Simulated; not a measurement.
# From r2SCAN to G0W0: BiPO4 (P2_1/m), part 3 of 3

How far does one-shot GW move the r2SCAN gap of BiPO4 (P2_1/m)?

r2SCAN, then G0W0 on it, plane waves, PAW. Known limits of the many-body steps: finite bands, screening cutoff and k mesh; no spin-orbit coupling in G0W0.

So far. Step 3 (The r2SCAN band structure): Over mesh and path the gap is 4.503 eV, from k = (0.000, 0.450, 0.500) to k = (0.000, 0.000, 0.500). The least direct gap found is 4.773 eV, at k = (0.000, 0.000, 0.500). On the 6×4×6 mesh alone the same run gives 4.506 eV, so that mesh misses an edge of r2SCAN: 4.506 − 4.503 = +0.003 eV. Step 4 (One-shot GW): Over 15 of 20 irreducible mesh points the G0W0 gap is 5.824 eV, from k = (0.000, -0.500, -0.500) to k = (0.000, 0.000, -0.500).

In doubt: masses and optical values from hybrid runs of this build are listed as unsure (in some of the runs), which bears on the screening that GW takes from such a start.

### 5. Spin-orbit coupling

This run has two-component orbitals with spin-orbit coupling.

This step: DFT, r2SCAN with spin-orbit coupling, plane waves, PAW; PAW set soft_1.

input.yaml reads:

```yaml
crystal:
  lattice:
    - [4.709, 0.0, 0.0]
    - [0.0, 7.073, 0.0]
    - [-0.5294454425, 0.0, 4.8421409029]
  atoms:
    - { symbol: Bi, position: [0.1649166619, 0.75, 0.1375081822] }
    - { symbol: Bi, position: [0.8350833381, 0.25, 0.8624918178] }
    - { symbol: P, position: [0.3079813141, 0.25, 0.3742077107] }
    - { symbol: P, position: [0.6920186859, 0.75, 0.6257922893] }
    - { symbol: O, position: [0.2369304934, 0.25, 0.6770108465] }
    - { symbol: O, position: [0.7630695066, 0.75, 0.3229891535] }
    - { symbol: O, position: [0.365178234, 0.75, 0.6061505741] }
    - { symbol: O, position: [0.634821766, 0.25, 0.3938494259] }
    - { symbol: O, position: [0.1753072584, 0.4203437256, 0.2096047843] }
    - { symbol: O, position: [0.8246927416, 0.9203437256, 0.7903952157] }
    - { symbol: O, position: [0.8246927416, 0.5796562744, 0.7903952157] }
    - { symbol: O, position: [0.1753072584, 0.0796562744, 0.2096047843] }
kpoints:
  mp_grid: { grid: [6, 4, 6] }
  band_path:
    path:
      - [0.0, 0.0, 0.0]
      - [0.0, 0.5, 0.0]
      - [0.0, 0.5, 0.5]
      - [0.0, 0.0, 0.5]
      - [-0.5, 0.0, 0.5]
      - [-0.5, 0.5, 0.5]
      - [-0.5, 0.5, 0.0]
      - [-0.5, 0.0, 0.0]
      - [0.0, 0.45, 0.5]
    npoints: 1
hamiltonian:
  xc: r2scan
  pseudopotentials: { kind: paw_fr, paw: { folder: soft_1 } }
scf:
  occupations: { method: fixed }
  n_extra_bands: 16
magnetization:
  noncollinear: true
  spin_orbit: true
output:
  eigenvalues: true
  forces: true
  stress: true
```

Launch:

```console
> dft run input.yaml --threads 3 --pin off --max-ram 92160MiB --backend cuda --events-out ev --progress --plain --runs-dir out --devices 1 --max-vram 13GiB
```

Numbers of over 12 decimals in the logs are rounded to 6 here.

The log of the run:

```text
[...]
GPUs: using 1 of 1 available (devices: 1).
[...]
non-collinear run that drives no moment, with spin-orbit: no starting moment large enough to seed its density (crystal.atoms[].spin), no starting occupations that ask for one, no magnetisation constraint and no magnetic field, so the semilocal B_xc is pinned to zero
[...]
GPU FFT provider: cuFFT
GPU libraries: cuBLAS 13.8.2, cuFFT 12.4.0, cuSOLVER 12.3.4
Crystal: 12 atoms, lattice volume = 161.276 Å³
Basis set: ecut = 500 eV, 4095 PW (Γ), exchange–correlation on 144×216×144 points (64 copies of the dense FFT grid, shifted against one another)
Bands: 104, of which v1, the nominal top of the filled ones, is band 88 counted from 1 (87 counted from 0)
Symmetry: 4 space group operations + 4 with time reversal
[...]
k-points: 60 of 144
Projection manifold: j_resolved (fully-relativistic pseudo-atomic orbitals)
[...]
GPU buffer pool allocated for 69984 grid points (all kernels)
[...]
SCF iter   1: F=—  HF=-30829.702241 eV  |F-HF|=—  |Δ(HF+E_count)|=         —  Δρ=9.16e-2  dr2=1.20e1  dr2_τ=4.38e-1  dr2_m=0.00e0 (ungated)  ethr=3.10e-3  |M|=0.00e0 ∫|m|=0.00e0 μB  |m|>n=0.0e0 m-floor=0.0e0 τ_xc=0.0e0  β_m=0.30  ⟨swp⟩=5.0  Hψ=14034  notcnv=0  defer=720
[...]
spin=Noncollinear: Resta preconditioning applied to the charge; magnetization (m_x, m_y, m_z) channels mix plain (no charge-response kernel on spin).
[...]
site 10: m = (+0.0000, +0.0000, +0.0000) μB, |m| = 0.0000 μB  (R = 0.64 Å)
  site 11: m = (+0.0000, +0.0000, +0.0000) μB, |m| = 0.0000 μB  (R = 0.64 Å)
Free energy (F): -30828.256772 eV
[...]
Internal energy: -30828.256772 eV  (E = F + TS)
E sigma→0 (E₀):  -30828.256772 eV
Fermi energy:    6.204379 eV
[...]
--- Forces (eV/Å), atoms counted from 1 ---
  atom   1  Bi    -0.05533184     0.00000000     0.06187011
  atom   2  Bi     0.05533184     0.00000000    -0.06187011
  atom   3  P     -0.02230812     0.00000000    -0.04103582
  atom   4  P      0.02230812     0.00000000     0.04103582
  atom   5  O     -0.05896297     0.00000000     0.07324424
  atom   6  O      0.05896297     0.00000000    -0.07324424
  atom   7  O      0.00577740     0.00000000    -0.05203527
  atom   8  O     -0.00577740     0.00000000     0.05203527
  atom   9  O     -0.00366872    -0.02155765     0.00156242
  atom  10  O      0.00366872    -0.02155765    -0.00156242
  atom  11  O      0.00366872     0.02155765    -0.00156242
  atom  12  O     -0.00366872     0.02155765     0.00156242
  max |Σ_I F_I| component: 6.94e-18 eV/Å
--- Stress (GPa, compression-positive) ---
        0.443214       0.000000      -0.139809
        0.000000       1.208842       0.000000
       -0.139809       0.000000       0.561013
  P = ⅓ Tr σ = 0.7377 GPa (7.377 kbar)
--- Band table (eV; the first three rows and the last of 60) ---
  k-point 0: bands = [... 84 lower, 5.1258, 5.1258, 5.4579, 5.4579, 10.8870, 10.8870, 11.1054, 11.1054, ... 12 higher]
  k-point 1: bands = [... 84 lower, 5.2497, 5.2497, 5.4377, 5.4377, 10.7955, 10.7955, 11.0468, 11.0468, ... 12 higher]
  k-point 2: bands = [... 84 lower, 5.5444, 5.5444, 5.5876, 5.5876, 10.4182, 10.4182, 10.7625, 10.7625, ... 12 higher]
  k-point 59: bands = [... 84 lower, 5.7644, 5.7644, 5.7644, 5.7644, 10.4875, 10.4875, 10.4875, 10.4875, ... 12 higher]
[key lines of the parts left out:]
SCF converged after 10 iterations
Magnetization: |M| = 0.0000 μB,  M = (+0.0000, +0.0000, +0.0000) μB
```

The job ended after 32 s (1 × NVIDIA H100 80GB HBM3 (shared by 6 runs) with 3 threads of AMD EPYC 7R13 (Zen 3), shared host; peak memory 1.3 GiB).

Numbers from this step:

```yaml
pressure: 0.7377 GPa
gap: 3.859 eV
valence_top_at: k = (0.000, 0.450, 0.500)
conduction_bottom_at: B
least_direct_gap: 3.980 eV
```

Over mesh and listed points the gap is 3.859 eV, from k = (0.000, 0.450, 0.500) to k = (0.000, 0.000, 0.500). The least direct gap found is 3.980 eV, at k = (0.000, 0.450, 0.500). On the 6×4×6 mesh alone the same run gives 3.866 eV, so that mesh misses an edge of r2SCAN+SOC: 3.866 − 3.859 = +0.007 eV. r2SCAN+SOC against r2SCAN: 3.859 − 4.503 = −0.644 eV, with the same mesh, set of files (read in its fully relativistic form for the spin-orbit run) and cutoff, and both edges at the same k points. The spin-orbit run sees mesh and listed points alone, so its gap is an upper bound: the coupling can move an edge off these points, and the change over the zone, its sign included where it is small, is not known.

### 6. Side by side

Each gap is the least one over the points named; times are wall times on shared hosts, not benchmarks. A G0W0 time includes the run's own self-consistent start. Runs with listed points see these and the mesh alone, so an edge that moves elsewhere is missed. Rows marked * are further runs, not shown as steps, whose inputs differ from the G0W0 step on the same start in the columns given; solver thresholds can differ too. Symmetry makes (0.000, 0.000, 0.500) and (0.000, 0.000, -0.500) one point.

| level | mesh | files, cutoff | bands summed, screening | points | gap (eV) | valence top | conduction bottom | least direct gap (eV) | time |
| --- | --- | --- | --- | --- | --- | --- | --- | --- | --- |
| r2SCAN | 6×4×6 | soft_1 PAW, 500 eV | - | mesh and path | 4.503 | (0.000, 0.450, 0.500) | (0.000, 0.000, 0.500) | 4.773 | 19 s |
| r2SCAN+SOC | 6×4×6 | soft_1 PAW, 500 eV | - | mesh and listed points | 3.859 | (0.000, 0.450, 0.500) | (0.000, 0.000, 0.500) | 3.980 | 32 s |
| G0W0@r2SCAN* | 4×2×4 | soft_1 PAW, 500 eV | 189, 54 eV | 15 of 20 irreducible mesh points | 5.619 | (0.000, -0.500, -0.500) | (0.000, 0.000, -0.500) | 5.936 | 35 s |
| G0W0@r2SCAN* | 4×2×4 | soft_1 PAW, 500 eV | 455, 108 eV | 15 of 20 irreducible mesh points | 5.648 | (0.000, -0.500, -0.500) | (0.000, 0.000, -0.500) | 5.953 | 75 s |
| G0W0@r2SCAN | 4×2×4 | soft_1 PAW, 500 eV | 928, 180 eV | 15 of 20 irreducible mesh points | 5.824 | (0.000, -0.500, -0.500) | (0.000, 0.000, -0.500) | 6.112 | 2 min |
| G0W0@r2SCAN* | 2×2×2 | soft_1 PAW, 500 eV | 455, 108 eV | all 8 irreducible mesh points | 5.680 | (0.000, -0.500, -0.500) | (0.000, 0.000, -0.500) | 5.995 | 20 s |
| G0W0@r2SCAN* | 4×2×4 | soft_1 PAW, 500 eV | 928, 180 eV, plasmon pole | 15 of 20 irreducible mesh points | 5.765 | (0.000, -0.500, -0.500) | (0.000, 0.000, -0.500) | 6.062 | 2.4 min |

### 7. Outcome

- r2SCAN gap over mesh and path: 4.503 eV, from k = (0.000, 0.450, 0.500) to k = (0.000, 0.000, 0.500)
- G0W0@r2SCAN gap over 15 of 20 irreducible mesh points: 5.824 eV, from k = (0.000, -0.500, -0.500) to k = (0.000, 0.000, -0.500)
- r2SCAN+SOC gap over mesh and listed points: 3.859 eV
- GW settings: 4×2×4 mesh, 884 empty bands, screening to 180 eV, PAW set soft_1 files
- known limits: finite bands, screening cutoff and k mesh; no spin-orbit coupling in G0W0

Over 15 of 20 irreducible mesh points the G0W0 gap is 5.824 eV, from k = (0.000, -0.500, -0.500) to k = (0.000, 0.000, -0.500). The r2SCAN gap of this run on the mesh is 4.503 eV. The two states that bound the G0W0 gap lie that far apart at the start, so the correction of the gap is 5.824 − 4.503 = +1.321 eV. The valence state moves by 5.503 − 6.237 = −0.734 eV and the conduction state by 11.327 − 10.741 = +0.586 eV, on the run's own scale; with 189 bands the edge states move by −0.135 and +0.981 eV, so the split between the edges depends on the bands and cutoff. Over mesh and path, r2SCAN puts the valence top at k = (0.000, 0.450, 0.500), which is no corrected point. The start's gap on the mesh of the G0W0 run, 4.503 eV, is no wider than the 4.503 eV found there (the runs differ in mesh (6×4×6 and 4×2×4)), so it is not shown that this mesh misses an edge. Levels at other points were not corrected, so a lower G0W0 gap elsewhere in the zone is not ruled out. From 189 bands and 54 eV to 928 bands and 180 eV the gap moves by 5.824 − 5.619 = +0.205 eV (rung by rung 5.619, 5.648, 5.824 eV); bands and screening cutoff rise together, so their parts are not told apart. A line in one over the bands through the two highest rungs gives 5.824 + (5.824 − 5.648) × 455 / (928 − 455) = 5.993 eV, and through the pair below 5.648 + (5.648 − 5.619) × 189 / (455 − 189) = 5.669 eV. The two differ by 0.324 eV, not under the 0.030 eV asked, so the law does not hold well over these rungs and the limit is not known. With the 2×2×2 mesh in place of the 4×2×4 mesh and all else as in the G0W0@r2SCAN row with 455 bands, the gap differs by 5.680 − 5.648 = +0.032 eV, and that of the start by 4.497 − 4.503 = −0.006 eV. With the plasmon pole model in place of the contour deformation model and all else as in the G0W0@r2SCAN row with 928 bands, the gap differs by 5.765 − 5.824 = −0.059 eV. G0W0 on other starts in this series, not shown as steps and not all at these settings: 6.181 eV on HSE06 (4×2×4, soft_1 PAW, 928 bands, 180 eV) and 6.381 eV on PBE0 (4×2×4, soft_1 PAW, 928 bands, 180 eV). r2SCAN+SOC against r2SCAN: 3.859 − 4.503 = −0.644 eV, with the same mesh, set of files (read in its fully relativistic form for the spin-orbit run) and cutoff, and both edges at the same k points. The spin-orbit run sees mesh and listed points alone, so its gap is an upper bound: the coupling can move an edge off these points, and the change over the zone, its sign included where it is small, is not known. What spin-orbit coupling does to the G0W0 levels was not computed, so no sum with the G0W0 gap is formed. The G0W0 runs are scalar-relativistic. G0W0@r2SCAN runs of this series with other atomic data on the same mesh, not shown as steps, give 5.890 eV (hard PAW, 1050 eV, 1362 bands, screening to 234 eV); where bands and cutoffs differ too, the part of the files is not isolated.

[Paths, hosts, dates, memory and timing lines, banners, echoed tables and standing remarks are left out of the program output.]

[Logs are printed without paths, hosts, clocks, repeated set-up lines and the standing remarks that a program may print on its own settings, such as how far it seeks lower states.]

[Runs of the session that timed out or met a known fault of the program may be left out.]

[Cells called generated may have been cut or substituted from an entry of the Crystallography Open Database or the Materials Project.]

[Hosts, paths, dates, database ids (printed as entryN), source tags and the programs' standing remarks are cut or masked in the printed files.]

[Where an RPA ε∞ is given, it is that of the G0W0 mesh and is not shown converged in it. Names of k-points follow the symmetry that the program found, which can be lower than the space group named. Band edges on a path are those of the sampled points; other points can move an edge, and change direct to indirect where valleys lie close.]

[Hybrid gaps are those of their k-mesh and are not shown converged in it.]
